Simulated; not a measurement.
# Charge state −1 of H_i (antibonding, by C) in C (Fd-3m), part 2 of 2

How does the lattice of C (Fd-3m) respond to H_i (antibonding, by C) at charge −1, and which states lie at the filling edge? The model is a cell of 128 host atoms with 1 H put in.

Plane-wave PAW DFT, PBEsol; relaxation and single points of a defect supercell at fixed charge in a uniform background.

So far: Starting point; Geometry, PBEsol.

### 3. Levels and charges at this geometry

Level of this step: plane-wave PAW DFT, PBEsol; single point of a charged defect supercell on the structure relaxed with PBEsol; PAW set soft_1.

Defect states can disperse in a cell of this size, so the energy is taken again at a 2×2×2 shifted mesh, on the relaxed structure. This run also reports how far each state near the gap is spread.

The sampling is now a 2×2×2 shifted mesh.

qm1.point/input.yaml

```yaml
crystal:
  checkpoint: "../qm1.relax.run"
  host: checkpoint
total_charge: -1
basis:
  ecutwfc: 420
  xc_grid: 2
hamiltonian:
  xc: pbesol
  pseudopotentials: { kind: paw, paw: { folder: soft_1 }, xc_functional: pbe }
kpoints:
  mp_grid: { grid: [2, 2, 2], shift: [0.5, 0.5, 0.5] }
scf:
  occupations: { method: fermi_dirac, width: 0.01 }
  max_iter: 60
output:
  forces: true
  eigenvalues: true
  charged_corrections:
    epsilon: 5.87
    static_epsilon: 5.87
    defect_position: [0.634029, 0.455324, 0.455324]
  eigenstates: { localisation: true }
  populations: true
  band_densities: [{ bands: [v1, v1] }, { bands: [c1, c1] }]
  write_density: true
  write_potential: true
  volumetric_format: npy
  elf: true
checkpoint:
  read: "../qm1.relax.run"
  write: "../qm1.point.run"
  compress: false
  write_wavefunctions: false
  write_every: 100000
```

Launch:

```sh
> dft run input.yaml --threads 4 --pin off --max-ram 7536MiB --backend cpu --events-out ev --progress --plain --runs-dir out
```

Numbers of over 12 decimals in the logs are rounded to 6 here.

What it wrote:

```text
[...]
Warning: the atoms were moved onto the symmetric positions of the space group found under crystal.symmetry.tolerance 1.0e-5 (fractional; [...]
Warning: checkpoint.read: the run can stay near the saved state's solution: 4 site(s) moved relative to the saved geometry (max |Δs| = 3.035e-6 fractional); [...]
crystal.checkpoint: the structure is that of <dir>, a `relax` run, at its step 8: its result, under pbesol at a charge of -1 e; 129 atoms read, 0 with a starting moment; crystal.structure_sha256 for this input is
[...]
Crystal: 129 atoms, lattice volume = 718.100 Å³
Basis set: ecut = 420 eV, 14163 PW (Γ), exchange–correlation on 144×144×144 points (8 copies of the dense FFT grid, shifted against one another)
Bands: 386, of which v1, the nominal top of the filled ones, is band 257 counted from 1 (256 counted from 0)
Symmetry: 2 space group operations
[...]
k-points: 3 of 8 (time reversal used)
[...]
iter 1 solved again at ethr=4.76e-6 eV; its pass at ethr=3.10e-3 eV (dr2=2.45e-2 eV) is discarded
[...]
SCF iter   6: F=-31566.770899 eV  HF=-31566.770899 eV  |F-HF|=6.22e-9  |Δ(HF+E_count)|=   2.69e-8  Δρ=1.92e-6  dr2=1.96e-8  ethr=1.95e-11  ⟨swp⟩=15.0  Hψ=7513  notcnv=0
SCF 1 converged in 6 iterations: F = -31566.770899 eV  dr2 = 1.96e-8
[...]
SCF converged after 6 iterations
Free energy (F): -31566.770899 eV
[...]
Internal energy: -31566.770899 eV  (E = F + TS)
E sigma→0 (E₀):  -31566.770899 eV
Fermi energy:    17.017287 eV
[...]
--- Forces (eV/Å), atoms counted from 1 ---
  atom   1  C      0.03951627     0.02920898     0.02920898
  atom   2  C     -0.02352618    -0.03571326    -0.03571326
  [... 75 atoms left out ...]
  atom  78  C     -0.04406971    -0.09600462    -0.19582562
  [... 5 atoms left out ...]
  atom  84  C     -0.04406971    -0.19582562    -0.09600462
  atom  85  C     -0.12826695     0.26592897     0.26592897
  atom  86  C      0.04086197    -0.01375602    -0.01375602
  [... 21 atoms left out ...]
  atom 108  C     -0.10873146    -0.05159727    -0.05159727
  atom 109  C     -0.12025569     0.20131579    -0.17181897
  [... 5 atoms left out ...]
  atom 115  C     -0.12025569    -0.17181897     0.20131579
  atom 116  C      0.00124273    -0.00554607    -0.01224623
  atom 117  C      0.05494643     0.04351766     0.04351766
  [... 11 atoms left out ...]
  atom 129  H      0.19014216    -0.02907328    -0.02907328
  max |Σ_I F_I| component: 2.91e-5 eV/Å
--- Charged-cell corrections in eV (Makov–Payne, q = -1.000 e, ε = 5.870) ---
[...]
E_corr1          = +0.395605  (monopole, q²α_M/2εL)
[...]
--- Band table (eV) ---
[...]
[... further k-points left out ...]
--- Löwdin populations: 129 sites ---
  site symbol       q [e]
     0      C      3.9923
     1      C      3.9928
  [... 75 atoms left out ...]
    77      C      4.0006
  [... 5 atoms left out ...]
    83      C      4.0006
    84      C      4.0852
    85      C      4.0001
  [... 21 atoms left out ...]
   107      C      4.0000
   108      C      4.0002
  [... 5 atoms left out ...]
   114      C      4.0002
   115      C      4.0000
   116      C      3.9992
  [... 11 atoms left out ...]
   128      H      0.8766
  spilling = 0.003357 (of n_electrons = 514.000000)
--- Band densities, each state counted as filled ---
  window                                       electrons  max residual (eV)  cut levels
  bands: [v1, v1]                               2.000000             2.3e-9           0
  bands: [c1, c1]                               2.000000             1.7e-4           0
```

The job ended after 79 s (4 threads of Arm Neoverse V2, shared host; peak memory 3.9 GiB).

Under PBEsol at a 2×2×2 shifted mesh the largest force component on this structure is 0.27 eV/Å, so it isn't at rest in these settings.

States next to the filling edge at the first k-point, on the run's own zero (eigenstates.tsv). The participation number counts the atoms that a state is spread over, of 129; bands count from 0.

```
spin  band  energy (eV)  occupation  participation  largest share on  share
both   251       12.261        2.00          127.2               C53   0.01
both   252       12.518        2.00           71.5               C85   0.06
both   253       12.810        2.00          122.1               C85   0.02
both   254       13.291        2.00          127.5               C55   0.01
both   255       13.450        2.00           78.9               C85   0.05
both   256       16.027        2.00            8.1               C54   0.30
both   257       18.020        0.00          121.1               C12   0.01
both   258       18.036        0.00          123.4               C96   0.01
both   259       18.049        0.00          120.1              C127   0.01
both   260       18.085        0.00          121.0                C6   0.01
both   261       18.104        0.00          118.4               C68   0.01
```

Under PBEsol at the first k-point of a 2×2×2 shifted mesh, the highest filled state is spread over 8 of 129 atoms, and the lowest empty one, 1.99 eV above it, is spread over 121 of 129 atoms.

Valence electrons by atom (Löwdin), nearest atoms first, with the excess over far atoms of the same element, which can also hold differences between inequivalent host sites (the log counts sites from 0):

```
atom  distance from the centre (Å)  electrons  excess
H129                          0.33      0.877       -
 C85                          0.78      4.085   0.093
 C86                          1.61      4.000   0.007
 C84                          1.61      4.001   0.008
 C78                          1.61      4.001   0.008
C115                          1.78      4.000   0.007
C117                          1.78      3.999   0.007
C109                          1.78      4.000   0.007
```

Smooth density of the highest filled band in the ac plane at fractional y = 0.455, through the centre, with atoms of C and H within 0.45 Å of it.

Ten steps, logarithmic in the rise over the least value, from '0' (0.00 Å⁻³) to '9' (0.50 Å⁻³), each cell a mean:
```
1100000000000000000000000000
0000000000000000000000000000
0001110000000000000000000000
0012220001100000000000000000
0001211001100000000000000000
0000000000000000000000000000
0000001100000000000000000000
0000011002210000000000000000
0001001014531022210000000000
0012100014652133321100000000
1101210003552243111011100000
0100121001332243465411210000
0000010000010133689852121000
0000000001000023279974011000
0000000001100013226875100000
0000000000100001211343000000
0000000000000000111000010000
0000000000000000000111221000
0000000000000000000001221000
0000000000000000000000000000
0000000000000000000000000000
0000000000000000000000000000
0000000000000000000000000000
0000000000000000000000000000
```
Columns run along a (10.1 Å), rows up along c (10.1 Å). Atoms in or near the plane, at fractional coordinates: C at (0.00, 0.00), C at (0.00, 0.25), C at (0.00, 0.50), C at (0.00, 0.75), C at (0.25, 0.00), C at (0.25, 0.25), C at (0.25, 0.50), C at (0.25, 0.75), C at (0.50, 0.00), C at (0.50, 0.25), C at (0.54, 0.49), C at (0.50, 0.75), C at (0.75, 0.00), C at (0.75, 0.25) and more.

Smooth density of the lowest empty band in the ac plane at fractional y = 0.455, through the centre, with atoms of C and H within 0.45 Å of it.

Values in units of 1e-3 Å⁻³, 13 rows by 16 columns, each cell a mean:
```
2.6 2.4 2.6 3.0 2.4 2.4 2.8 3.5 2.8 2.8 3.5 3.8 2.8 2.9 3.4 3.7
2.1 0.6 1.1 2.1 2.1 2.1 1.9 1.6 1.4 2.8 3.9 3.3 1.1 1.1 2.9 4.1
4.3 2.0 1.3 2.2 3.2 2.5 1.0 1.1 2.0 1.9 2.5 5.7 2.4 1.0 2.8 7.3
6.1 4.9 3.5 3.3 4.1 3.3 1.2 1.8 4.5 3.0 1.7 5.5 6.8 3.8 3.7 6.5
2.6 2.4 3.4 3.5 2.6 1.3 0.5 0.6 1.8 3.3 2.8 1.8 1.7 4.2 5.9 4.8
3.0 0.7 1.3 3.3 3.4 1.1 0.4 1.2 3.7 4.0 3.5 4.4 2.8 2.8 4.7 7.2
5.5 2.2 1.4 2.1 3.5 2.4 0.6 1.1 4.4 2.6 0.8 3.3 5.9 1.9 1.2 5.1
2.6 3.4 2.7 2.1 2.1 2.3 1.2 0.8 1.6 2.0 0.6 0.5 1.7 2.3 1.6 1.8
3.7 3.1 2.4 2.6 1.8 2.1 1.7 2.0 2.4 2.2 2.5 4.9 4.5 3.0 3.2 5.7
5.7 1.4 1.8 4.2 2.6 1.7 1.5 1.4 3.4 2.7 1.8 4.7 7.1 2.7 1.9 7.5
1.8 1.2 2.9 3.8 2.1 2.1 3.5 2.6 1.1 1.4 1.6 1.2 0.9 0.7 0.9 2.1
2.6 2.2 1.9 2.5 1.8 2.8 2.6 2.3 1.1 1.8 2.5 3.8 1.9 1.4 2.2 4.0
5.7 3.9 2.2 2.9 2.8 2.6 1.6 2.3 2.3 1.7 2.7 5.9 5.3 3.1 3.5 6.8
```
Columns run along a (10.1 Å), rows up along c (10.1 Å). Atoms in or near the plane, at fractional coordinates: C at (0.00, 0.00), C at (0.00, 0.25), C at (0.00, 0.50), C at (0.00, 0.75), C at (0.25, 0.00), C at (0.25, 0.25), C at (0.25, 0.50), C at (0.25, 0.75), C at (0.50, 0.00), C at (0.50, 0.25), C at (0.54, 0.49), C at (0.50, 0.75), C at (0.75, 0.00), C at (0.75, 0.25) and more.

ELF in the ac plane at fractional y = 0.455, through the centre, with atoms of C and H within 0.45 Å of it. It is the smooth field of the valence electrons, not physical close to the nuclei.

Ten even steps from '0' (0.03) to '9' (0.91), each cell a mean:
```
6652013565201356520135652013
3552000355200035520003552000
2343111134311123431111343111
4433444444344444434444433444
6653466665346666534666653466
5652246565224656522465652246
6652014665201356520135652013
3552001355200035520003552000
1343111134310013431111343111
4433444444432444433454433444
6653466665433665532566653466
5653246565312663563355663246
5652013565200354599635653013
3552000355200035579942552000
1343111134311113434531233111
4433444443344444322233333444
6653466665346666533566653466
5653246565324656622465663246
5652013565201356520145663013
3552000355200135520003553000
1343111234311123431111343111
4433444443344444334444433444
6653466665346666534666653466
5653246565324656622465653246
```
Columns run along a (10.1 Å), rows up along c (10.1 Å). Atoms in or near the plane, at fractional coordinates: C at (0.00, 0.00), C at (0.00, 0.25), C at (0.00, 0.50), C at (0.00, 0.75), C at (0.25, 0.00), C at (0.25, 0.25), C at (0.25, 0.50), C at (0.25, 0.75), C at (0.50, 0.00), C at (0.50, 0.25), C at (0.54, 0.49), C at (0.50, 0.75), C at (0.75, 0.00), C at (0.75, 0.25) and more.

From the caveats of place-levels on the PBEsol run of this state at a 2×2×2 shifted mesh, each cut to its opening words:

- charge −1: it parts from the run at its places by a charge that spreads by about 2 Å along one vector (1.4 Å or more is wide), by its potential at epsilon 5.87, taken for [...]

### 4. Results

| Property | Result |
| --- | --- |
| charge | −1 |
| total moment | none, the run has no spin polarisation |
| energy gained in the first finished relaxation of this state as set up | 8.65 eV, from the start as set up |
| largest displacement from the places given at the start | 0.32 Å |
| neighbours of H129 | C 1.11, C 1.62, C 1.62, C 1.63, C 1.75, C 1.75, C 1.76 Å |
| highest filled state at the first k-point | spread over 8 of 129 atoms |
| lowest empty state at the first k-point | 1.99 eV above it, spread over 121 of 129 atoms |

In words: At charge −1 the cell relaxes by 8.65 eV from its start (a figure that depends in part on that start) in its first finished relaxation; after the last one (PBEsol) atoms stand up to 0.32 Å from the places given at the start; at the first k-point the highest filled state is spread over 8 of 129 atoms and the lowest empty one lies 1.99 eV above it. place-levels (PBEsol) holds charge −1 at 0 μB, and puts (0/−1) at 3.29 eV above the valence top, with a gap of 4.02 eV. The energy fell by 8.646 eV from the randomly displaced start; against the sites as typed, H129 ends farthest off, by 0.32 Å, once the mean shift is taken out. Against a neutral run at the same places, place-levels reads the difference in charge as wide (1.99 Å where it is widest against the cell, wide from 1.42 Å); the carrier so read can be that of either run. What this leaves open: PBEsol makes the gap too small and tends to spread out bound carriers; force components of up to 0.27 eV/Å remain in a run at the final settings.

[Logs are printed without paths, hosts, clocks, repeated set-up lines and the standing remarks that a program may print on its own settings, such as how far it seeks lower states.]

[Hosts, paths, dates, database ids (printed as entryN), source tags and the programs' standing remarks are cut or masked in the printed files.]

[A defect's name tells the site on which it was built; relaxed atoms can leave that site.]

[For some hosts the program warned that the k-mesh of the response run may be too coarse for force constants and the static dielectric constant; such warnings are not shown here.]
